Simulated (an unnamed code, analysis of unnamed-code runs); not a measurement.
## O_C-V_Si (0) in a 64-atom cell of SiC (F-43m)

One charge state (0) of a complex in SiC (F-43m), run in a cell of 64 host atoms with 1 site emptied and 1 O put on a site of the host.

Program: the unnamed code. Level of theory: plane-wave PAW DFT, LDA; relaxation and single points of a defect supercell. Results are calculated unless marked as measured.

### 1. The structure

The cell holds 63 atoms: 31 Si, 31 C and 1 O. Cell: a = 8.658 Å, b = 8.658 Å, c = 8.658 Å, α = 90.0°, β = 90.0°, γ = 90.0°. It derives from SiC (space group F-43m). Nearest the centre at fractional (0.500, 0.500, 0.500): C31 at 1.87 Å, C46 at 1.87 Å, C53 at 1.87 Å, O8 at 1.87 Å, Si27 at 3.06 Å, Si28 at 3.06 Å, Si19 at 3.06 Å, Si12 at 3.06 Å.

The host's dielectric constants go in as inputs: 7.01 for the electrons alone, 10.34 with the ions, computed on the host (DFPT, PBEsol, on the LDA cell), and a cell off the functional's own equilibrium shifts the ionic part.

The cell's shortest repeat is 8.7 Å.

The total moment is held at 2 μB.

### 2. Geometry, LDA

Random displacements of about 0.05 Å break the site symmetry at the start, so that the relaxation can reach a distorted minimum if there is one. Forces are taken at the zone centre alone. The moment is locked at 2 μB to get this spin state; other moments, where tried, are runs of their own.

q0_M2.relax_smeared/input.yaml reads:

```yaml
crystal:
  lattice:
    - [8.65794547, 0.0, 0.0]
    - [0.0, 0.0, -8.65794547]
    - [0.0, 8.65794547, 0.0]
  atoms:
    - { symbol: Si, position: [0.0, 0.0, 0.0] }
    - { symbol: Si, position: [0.0, 0.25, 0.25] }
    - { symbol: Si, position: [0.25, 0.0, 0.25] }
    - { symbol: Si, position: [0.25, 0.25, 0.0] }
    - { symbol: C, position: [0.125, 0.125, 0.375] }
    - { symbol: C, position: [0.125, 0.375, 0.125] }
    - { symbol: C, position: [0.375, 0.125, 0.125] }
    - { symbol: O, position: [0.375, 0.375, 0.375] }
    - { symbol: Si, position: [0.0, 0.0, 0.5] }
    - { symbol: Si, position: [0.0, 0.25, 0.75] }
    - { symbol: Si, position: [0.25, 0.0, 0.75] }
    - { symbol: Si, position: [0.25, 0.25, 0.5] }
    - { symbol: C, position: [0.125, 0.125, 0.875] }
    - { symbol: C, position: [0.125, 0.375, 0.625] }
    - { symbol: C, position: [0.375, 0.125, 0.625] }
    - { symbol: C, position: [0.375, 0.375, 0.875] }
    - { symbol: Si, position: [0.0, 0.5, 0.0] }
    - { symbol: Si, position: [0.0, 0.75, 0.25] }
    - { symbol: Si, position: [0.25, 0.5, 0.25] }
    - { symbol: Si, position: [0.25, 0.75, 0.0] }
    - { symbol: C, position: [0.125, 0.625, 0.375] }
    - { symbol: C, position: [0.125, 0.875, 0.125] }
    - { symbol: C, position: [0.375, 0.625, 0.125] }
    - { symbol: C, position: [0.375, 0.875, 0.375] }
    - { symbol: Si, position: [0.0, 0.5, 0.5] }
    - { symbol: Si, position: [0.0, 0.75, 0.75] }
    - { symbol: Si, position: [0.25, 0.5, 0.75] }
    - { symbol: Si, position: [0.25, 0.75, 0.5] }
    - { symbol: C, position: [0.125, 0.625, 0.875] }
    - { symbol: C, position: [0.125, 0.875, 0.625] }
    - { symbol: C, position: [0.375, 0.625, 0.625] }
    - { symbol: C, position: [0.375, 0.875, 0.875] }
    - { symbol: Si, position: [0.5, 0.0, 0.0] }
    - { symbol: Si, position: [0.5, 0.25, 0.25] }
    - { symbol: Si, position: [0.75, 0.0, 0.25] }
    - { symbol: Si, position: [0.75, 0.25, 0.0] }
    - { symbol: C, position: [0.625, 0.125, 0.375] }
    - { symbol: C, position: [0.625, 0.375, 0.125] }
    - { symbol: C, position: [0.875, 0.125, 0.125] }
    - { symbol: C, position: [0.875, 0.375, 0.375] }
    - { symbol: Si, position: [0.5, 0.0, 0.5] }
    - { symbol: Si, position: [0.5, 0.25, 0.75] }
    - { symbol: Si, position: [0.75, 0.0, 0.75] }
    - { symbol: Si, position: [0.75, 0.25, 0.5] }
    - { symbol: C, position: [0.625, 0.125, 0.875] }
    - { symbol: C, position: [0.625, 0.375, 0.625] }
    - { symbol: C, position: [0.875, 0.125, 0.625] }
    - { symbol: C, position: [0.875, 0.375, 0.875] }
    - { symbol: Si, position: [0.5, 0.5, 0.0] }
    - { symbol: Si, position: [0.5, 0.75, 0.25] }
    - { symbol: Si, position: [0.75, 0.5, 0.25] }
    - { symbol: Si, position: [0.75, 0.75, 0.0] }
    - { symbol: C, position: [0.625, 0.625, 0.375] }
    - { symbol: C, position: [0.625, 0.875, 0.125] }
    - { symbol: C, position: [0.875, 0.625, 0.125] }
    - { symbol: C, position: [0.875, 0.875, 0.375] }
    - { symbol: Si, position: [0.5, 0.75, 0.75] }
    - { symbol: Si, position: [0.75, 0.5, 0.75] }
    - { symbol: Si, position: [0.75, 0.75, 0.5] }
    - { symbol: C, position: [0.625, 0.625, 0.875] }
    - { symbol: C, position: [0.625, 0.875, 0.625] }
    - { symbol: C, position: [0.875, 0.625, 0.625] }
    - { symbol: C, position: [0.875, 0.875, 0.875] }
  host:
    repeats: [2, 2, 2]
    atoms:
      - { symbol: Si, position: [0.0, 0.0, 0.0] }
      - { symbol: Si, position: [0.0, 0.5, 0.5] }
      # ... 6 more atoms of the perfect host
basis:
  ecutwfc: 420
  xc_grid: 2
hamiltonian:
  xc: lda
kpoints:
  mp_grid: { grid: [1, 1, 1] }
magnetization:
  spin_polarized: true
  initial_magnetization: 2
  spin_locking: { lock_magnetization: hard }
scf:
  occupations: { method: fermi_dirac, width: 0.01 }
  max_iter: 100
output:
  forces: true
  charged_corrections:
    epsilon: 7.01
    static_epsilon: 10.34
    defect_position: [0.5, 0.5, 0.5]
relax:
  f_tol: 0.01
  max_steps: 80
  random_displacement: { amplitude: 0.05, seed: 4305 }
checkpoint:
  write: "../q0_M2.relax_smeared.run"
  compress: false
  write_wavefunctions: true
  write_every: 100000
```

Launch:

```
> dft run input.yaml --threads 4 --pin off --max-ram 8478MiB --backend cpu --events-out ev --progress --plain --runs-dir out
```

Numbers of over 12 decimals in the logs are rounded to 6 here.

The program printed:

```text
[... repeated set-up lines and file paths are left out, and long positions are rounded to six places ...]
Engine: dft, aarch64-unknown-linux-gnu
Pseudopotentials: kind: paw
Pseudopotential: Si, paw, valence charge 4, recommended cutoff 420 eV (normal), Si.paw
Pseudopotential: C, paw, valence charge 4, recommended cutoff 420 eV (normal), C.paw
Pseudopotential: O, paw, valence charge 6, recommended cutoff 420 eV (normal), O.paw
Functional definition: SPW92
  exchange = slater_x
  correlation = pw_c
Crystal: 63 atoms, lattice volume = 649.000 Å³
Basis set: ecut = 420 eV, 12797 PW (Γ), exchange–correlation on 120×120×120 points (8 copies of the dense FFT grid, shifted against one another)
Bands: 191, of which v1, the nominal top of the filled ones, is band 127 counted from 1 (126 counted from 0)
Symmetry: 1 space group operations
k-points: 1
Non-local potential: Si, projectors of the file, l = 0: 2, l = 1: 2, l = 2: 2
Non-local potential: C, projectors of the file, l = 0: 2, l = 1: 2, l = 2: 1
Non-local potential: O, projectors of the file, l = 0: 2, l = 1: 2, l = 2: 1
PAW form: soft (Blöchl's): semilocal exchange-correlation on the pseudo side does not see the compensation charge
PAW frozen core: Si, regenerated for the run's functional, and the local potential with it (the file was generated under x = pbe(κ = 0.804, μ = 0.219515), c = pbe(β = 0.066725))
PAW frozen core: C, regenerated for the run's functional, and the local potential with it (the file was generated under x = pbe(κ = 0.804, μ = 0.219515), c = pbe(β = 0.066725))
PAW frozen core: O, regenerated for the run's functional, and the local potential with it (the file was generated under x = pbe(κ = 0.804, μ = 0.219515), c = pbe(β = 0.066725))
PAW one-centre angular grid: Si, 110 points (default); XC on 64 Gauss nodes
PAW one-centre angular grid: C, 110 points (default); XC on 64 Gauss nodes
PAW one-centre angular grid: O, 110 points (default); XC on 64 Gauss nodes
Initial density: superposition of atomic densities (chi_scale 0.1, normalization cell, long waves kept (reshape's long-wave potential 0.52 eV rms))
Starting moments: Σ|m| = 2 μB on 63 of 63 sites
Initial wavefunctions: pseudopotential atomic-orbital guess
Functional: x = slater, c = lda
SCF iter   1: F=—  HF=-27032.151551 eV  |F-HF|=—  |Δ(HF+E_count)|=         —  Δρ=8.69e-2 (↑8.28e-2 ↓8.69e-2)  dr2=2.64e2  dr2_m=4.09e-1  M=2.000 μB ∫|m|=2.008 μB  β_m=0.30  ethr=3.10e-3  ⟨swp⟩=6.0  Hψ=1746  notcnv=0  defer=56
preconditioner: auto → Resta (q_TF=auto, 2.333 Å⁻¹)  ε∞=4.2  [insulator: Δε(μ)=0.235 eV  Ē_g=12.899 eV  σ=0.010 eV  W_gap=1.00  n_scr=146 (ndim 8)  ℏωp=23.2 eV  f_vac=0.000  D(μ)=0.00/eV (n_scr^D=0)  ε∞_Penn≈4.2]
spin=Collinear: Resta preconditioning applied to the charge; magnetization (m = ρ↑ − ρ↓) channel mixes plain (no charge-response kernel on spin).
SCF iter   2: F=—  HF=-26982.450857 eV  |F-HF|=—  |Δ(HF+E_count)|=    4.97e1  Δρ=4.54e-2 (↑4.46e-2 ↓4.54e-2)  dr2=6.31e1  dr2_m=3.44e-1  M=2.000 μB ∫|m|=2.031 μB  β_m=0.41  ethr=3.10e-3  ⟨swp⟩=3.5  Hψ=863  notcnv=0  defer=116
SCF iter   3: F=—  HF=-26965.022012 eV  |F-HF|=—  |Δ(HF+E_count)|=    1.74e1  Δρ=1.90e-2 (↑1.90e-2 ↓1.84e-2)  dr2=9.29e0  dr2_m=5.85e-2  M=2.000 μB ∫|m|=2.095 μB  β_m=0.42  ethr=3.10e-3  ⟨swp⟩=3.5  Hψ=784  notcnv=0  defer=116
SCF iter   4: F=—  HF=-26962.802135 eV  |F-HF|=—  |Δ(HF+E_count)|=    2.22e0  Δρ=8.93e-3 (↑8.93e-3 ↓8.89e-3)  dr2=1.65e0  dr2_m=9.01e-3  M=2.000 μB ∫|m|=2.089 μB  β_m=0.67  ethr=3.10e-3  ⟨swp⟩=3.0  Hψ=622  notcnv=0  defer=116
SCF iter   5: F=—  HF=-26962.337483 eV  |F-HF|=—  |Δ(HF+E_count)|=   4.65e-1  Δρ=2.71e-3 (↑2.71e-3 ↓2.09e-3)  dr2=2.14e-1  dr2_m=3.79e-3  M=2.000 μB ∫|m|=2.098 μB  β_m=0.67  ethr=6.48e-4  ⟨swp⟩=3.5  Hψ=636  notcnv=0  defer=116
SCF iter   6: F=—  HF=-26962.323844 eV  |F-HF|=—  |Δ(HF+E_count)|=   1.36e-2  Δρ=1.76e-3 (↑1.76e-3 ↓1.21e-3)  dr2=8.38e-2  dr2_m=2.74e-3  M=2.000 μB ∫|m|=2.116 μB  β_m=0.57  ethr=8.42e-5  ⟨swp⟩=4.0  Hψ=569  notcnv=0  defer=116
SCF iter   7: F=—  HF=-26962.312038 eV  |F-HF|=—  |Δ(HF+E_count)|=   1.18e-2  Δρ=5.53e-4 (↑5.53e-4 ↓5.53e-4)  dr2=5.67e-3  dr2_m=5.62e-4  M=2.000 μB ∫|m|=2.118 μB  β_m=0.70  ethr=3.30e-5  ⟨swp⟩=3.0  Hψ=503  notcnv=0  defer=116
SCF iter   8: F=—  HF=-26962.311806 eV  |F-HF|=—  |Δ(HF+E_count)|=   2.32e-4  Δρ=2.58e-4 (↑2.58e-4 ↓2.39e-4)  dr2=1.43e-3  dr2_m=1.17e-4  M=2.000 μB ∫|m|=2.121 μB  β_m=0.73  ethr=2.23e-6  ⟨swp⟩=3.0  Hψ=537  notcnv=0  defer=116
SCF iter   9: F=—  HF=-26962.311654 eV  |F-HF|=—  |Δ(HF+E_count)|=   1.52e-4  Δρ=7.47e-5 (↑7.47e-5 ↓7.20e-5)  dr2=2.55e-4  dr2_m=2.54e-6  M=2.000 μB ∫|m|=2.123 μB  β_m=0.70  ethr=5.61e-7  ⟨swp⟩=2.0  Hψ=639  notcnv=0  defer=116
SCF iter  10: F=—  HF=-26962.311624 eV  |F-HF|=—  |Δ(HF+E_count)|=   3.01e-5  Δρ=1.86e-5 (↑1.54e-5 ↓1.86e-5)  dr2=6.24e-6  dr2_m=5.42e-7  M=2.000 μB ∫|m|=2.123 μB  β_m=0.75  ethr=1.00e-7  ⟨swp⟩=2.5  Hψ=489  notcnv=0  defer=116
SCF iter  11: F=—  HF=-26962.311624 eV  |F-HF|=—  |Δ(HF+E_count)|=   4.77e-9  Δρ=9.29e-6 (↑9.29e-6 ↓5.28e-6)  dr2=9.71e-7  dr2_m=1.54e-7  M=2.000 μB ∫|m|=2.123 μB  β_m=0.76  ethr=9.84e-10  ⟨swp⟩=4.5  Hψ=912  notcnv=0
SCF iter  12: F=-26962.311624 eV  HF=-26962.311624 eV  |F-HF|=1.48e-7  |Δ(HF+E_count)|=   1.19e-8  Δρ=3.46e-6 (↑3.46e-6 ↓2.58e-6)  dr2=2.11e-7  dr2_m=2.57e-8  M=2.000 μB ∫|m|=2.123 μB  ethr=3.82e-10  ⟨swp⟩=3.0  Hψ=868  notcnv=0
SCF 1 converged in 12 iterations: F = -26962.311624 eV  dr2 = 2.11e-7
  greatest PAW one-centre occupation: 0.859 electrons in one spin orbital (limit 2), on the O atom at site 7 (counted from 0), in its partial waves of l = 0
relax step   1: F+E_penalty+E_count = -26962.31162398 eV  Δ(F+E_penalty+E_count) = +0.000e0 eV  max|allowed force component| = 2.457e0 eV/Å  Δτ_max = 0.0000 Å  (12 SCF iters, dr2 threshold 2.50e-6 eV, accepted)
[... the SCF cycles and remarks between the steps are left out from here to the last step ...]
relax step   2: F+E_penalty+E_count = -26964.54613009 eV  Δ(F+E_penalty+E_count) = -2.235e0 eV  max|allowed force component| = 1.502e0 eV/Å  Δτ_max = 0.1958 Å  (6 SCF iters, dr2 threshold 1.00e-4 eV, accepted)
relax step   3: F+E_penalty+E_count = -26965.39991951 eV  Δ(F+E_penalty+E_count) = -8.538e-1 eV  max|allowed force component| = 1.337e-1 eV/Å  Δτ_max = 0.0867 Å  (6 SCF iters, dr2 threshold 1.00e-4 eV, accepted)
relax step   4: F+E_penalty+E_count = -26965.40761186 eV  Δ(F+E_penalty+E_count) = -7.692e-3 eV  max|allowed force component| = 4.011e-2 eV/Å  Δτ_max = 0.0183 Å  (6 SCF iters, dr2 threshold 1.12e-6 eV, accepted)
relax step   5: F+E_penalty+E_count = -26965.40819591 eV  Δ(F+E_penalty+E_count) = -5.841e-4 eV  max|allowed force component| = 3.524e-3 eV/Å  Δτ_max = 0.0022 Å  (6 SCF iters, dr2 threshold 1.01e-7 eV, accepted)
iter 1 solved again at ethr=2.76e-12 eV; its pass at ethr=3.10e-3 eV (dr2=7.01e-9 eV) is discarded
SCF iter   1: F=—  HF=-26965.408196 eV  |F-HF|=—  |Δ(HF+E_count)|=         —  Δρ=5.41e-7 (↑5.09e-7 ↓5.41e-7)  dr2=7.00e-9  dr2_m=7.68e-11  M=2.000 μB ∫|m|=2.115 μB  β_m=0.30  ethr=2.76e-12  ⟨swp⟩=2.0  Hψ=1238  notcnv=0  defer=116
SCF iter   2: F=-26965.408196 eV  HF=-26965.408196 eV  |F-HF|=7.06e-10  |Δ(HF+E_count)|=  4.07e-10  Δρ=3.77e-7 (↑3.56e-7 ↓3.77e-7)  dr2=3.37e-9  dr2_m=4.18e-11  M=2.000 μB ∫|m|=2.115 μB  ethr=2.76e-12  ⟨swp⟩=2.0  Hψ=644  notcnv=0
SCF 6 converged in 2 iterations: F = -26965.408196 eV  dr2 = 3.37e-9
relax step   6: F+E_penalty+E_count = -26965.40819592 eV  Δ(F+E_penalty+E_count) = -1.561e-9 eV  max|allowed force component| = 3.524e-3 eV/Å  Δτ_max = 0.0000 Å  (2 SCF iters, accepted)
NSCF: frozen V_eff on 1 k-points
the band table was solved once a step of the walk had ended and its energy, with any forces and stress, was formed, with the checks that follow a solve (2088 applications of the Hamiltonian). They found nothing against the state; [...]
SCF converged after 2 iterations
Magnetization: 2.0000 μB (128.0000 up, 126.0000 down)
Absolute magnetization: 2.1182 μB (∫|ρ↑−ρ↓|, with the PAW one-centre terms)
Spin contamination: 0.0070 ħ² per cell (⟨S²⟩ above its minimum at these occupations)
Per-site moments (μB) at R_I (Å): [(7.145647932598453e-5, 0.770824), (-0.00026891, 0.769161), (-0.000268478, 0.769157), [... 60 left out ...]
Free energy (F): -26965.408196 eV
Harris-Foulkes:  -26965.408196 eV  (|F-HF|=7.06e-10)
Internal energy: -26965.408196 eV  (E = F + TS)
E sigma→0 (E₀):  -26965.408196 eV
Fermi energy:    10.182589 (↑ 10.183148, ↓ 9.860654) eV
--- Per-component energies (eV) ---
  E_band       = 813.517234
  E_kinetic    = 4422.926475
  E_local      = -3880.519355  (includes V_loc(G=0)·N_el)
  E_nonlocal   = 1725.915138
  E_hartree    = 1202.261609
  E_xc         = -3324.717427
  E_vxc        = -3491.866547  (∫ρ·V_xc dr)
  E_paw        = -18069.528690  (= ΣΔE_a)
  E_vpaw       = -367.464356  (= ΣTr[D̂ρ^β])
  E_aug_tail   = 0.003052  (compensation charges beyond the density's cutoff)
  E_ewald      = -9046.407979
  E_core_change = 4.658982  (= ΣΔE_core)
  E_smearing   = -0.000000  (= −TS)
  E_closure    = 0.000000  (closes the sum)
  Σ components = -26965.408196   (vs F -26965.408196, Δ=0.00e0)
--- Forces (eV/Å), atoms counted from 1 ---
  atom   1  Si     0.00010670     0.00041139     0.00034181
  atom   2  Si    -0.00211522    -0.00038078     0.00006718
  [... 5 atoms left out ...]
  atom   8  O      0.00325776     0.00303820    -0.00067235
  [... 3 atoms left out ...]
  atom  12  Si    -0.00014095    -0.00037448     0.00069815
  [... 6 atoms left out ...]
  atom  19  Si    -0.00073613    -0.00072354    -0.00309270
  [... 7 atoms left out ...]
  atom  27  Si    -0.00019332     0.00028643    -0.00032149
  atom  28  Si    -0.00045376    -0.00083694    -0.00061260
  [... 2 atoms left out ...]
  atom  31  C     -0.00161208    -0.00039312     0.00093814
  [... 12 atoms left out ...]
  atom  44  Si     0.00100678    -0.00122471     0.00064824
  [... 1 atom left out ...]
  atom  46  C     -0.00096899    -0.00072912     0.00352424
  [... 3 atoms left out ...]
  atom  50  Si    -0.00077468    -0.00083341    -0.00011191
  [... 2 atoms left out ...]
  atom  53  C     -0.00093005    -0.00105867     0.00079069
  [... 10 atoms left out ...]
  max |Σ_I F_I| component: 1.05e-5 eV/Å
--- Band table (eV) ---
  k-point 0 ↑: bands = ["-11.4142", "-6.1701", "-4.7449", "-4.7448", [... 183 left out ...] "17.9827", "18.0182", "18.1101", "18.1179"]
  k-point 0 ↓: bands = ["-11.4101", "-6.1448", "-4.7264", "-4.7263", [... 183 left out ...] "18.0062", "18.0560", "18.1265", "18.1596"]
--- Relaxed structure (6 steps of the walk, 6 accepted, 0 SCFs on fresh bases) ---
  F+E_penalty+E_count = -26965.40819592 eV   max|allowed force component| = 3.524e-3 eV/Å
  atoms:
    - { symbol: Si, position: [-0.000561, 5.699223246686512e-5, 0.000335] }
    - { symbol: Si, position: [-0.001729, 0.250073, 0.250365] }
    [... 5 atoms left out ...]
    - { symbol: O, position: [0.354525, 0.355165, 0.355429] }
    [... 3 atoms left out ...]
    - { symbol: Si, position: [0.246187, 0.246810, 0.500340] }
    [... 6 atoms left out ...]
    - { symbol: Si, position: [0.246193, 0.500029, 0.247088] }
    [... 7 atoms left out ...]
    - { symbol: Si, position: [0.252659, 0.500528, 0.748840] }
    - { symbol: Si, position: [0.252666, 0.748547, 0.500818] }
    [... 2 atoms left out ...]
    - { symbol: C, position: [0.365036, 0.636598, 0.636893] }
    [... 12 atoms left out ...]
    - { symbol: Si, position: [0.747928, 0.253293, 0.500829] }
    [... 1 atom left out ...]
    - { symbol: C, position: [0.635998, 0.365703, 0.636890] }
    [... 3 atoms left out ...]
    - { symbol: Si, position: [0.499922, 0.748553, 0.253566] }
    [... 2 atoms left out ...]
    - { symbol: C, position: [0.636005, 0.636602, 0.365922] }
    [... 10 atoms left out ...]
```

Run time: 42 s. Hardware: 4 threads of Arm Neoverse V2, shared host; peak memory 0.96 GiB; 2.1 min of CPU time.

Step by step:

```tsv
step	energy less that of the first step (eV)	largest force component (eV/Å)
1	0.0000	2.4571
2	-2.2345	1.5023
3	-3.0883	0.1337
4	-3.0960	0.0401
5	-3.0966	0.0035
6	-3.0966	0.0035
```

The atoms that moved most (Å, from the sites as typed, ahead of the random displacement, the mean shift of all atoms taken out):

```tsv
atom	dx	dy	dz	length
O8	-0.173	-0.173	0.172	0.299
C53	0.100	-0.082	-0.100	0.163
C31	-0.082	0.100	-0.100	0.163
C46	0.100	0.100	0.081	0.163
Si12	-0.028	0.000	0.028	0.040
Si19	-0.028	-0.028	0.000	0.040
Si34	0.000	-0.028	0.028	0.040
C37	-0.028	0.004	-0.027	0.039
```

The largest force component ends at 0.0035 eV/Å, within the tolerance of 0.01 eV/Å. The energy fell by 3.10 eV, counted from the randomly displaced start.

Neighbours of the ideal centre at the end:

```tsv
atom	distance (Å)
C53	2.033
C46	2.035
C31	2.042
O8	2.174
Si51	3.027
Si44	3.028
Si50	3.030
Si42	3.034
Si28	3.036
Si27	3.038
Si59	3.052
Si58	3.054
Si57	3.057
```

(Continued in part 2 of 2.)

[Logs are printed without paths, hosts, clocks, repeated set-up lines and the standing remarks that a program may print on its own settings, such as how far it seeks lower states.]

[Hosts, paths, dates, database ids (printed as entryN), source tags and the programs' standing remarks are cut or masked in the printed files.]

[A defect's name tells the site on which it was built; relaxed atoms can leave that site.]

[For some hosts the program warned that the k-mesh of the response run may be too coarse for force constants and the static dielectric constant; such warnings are not shown here.]
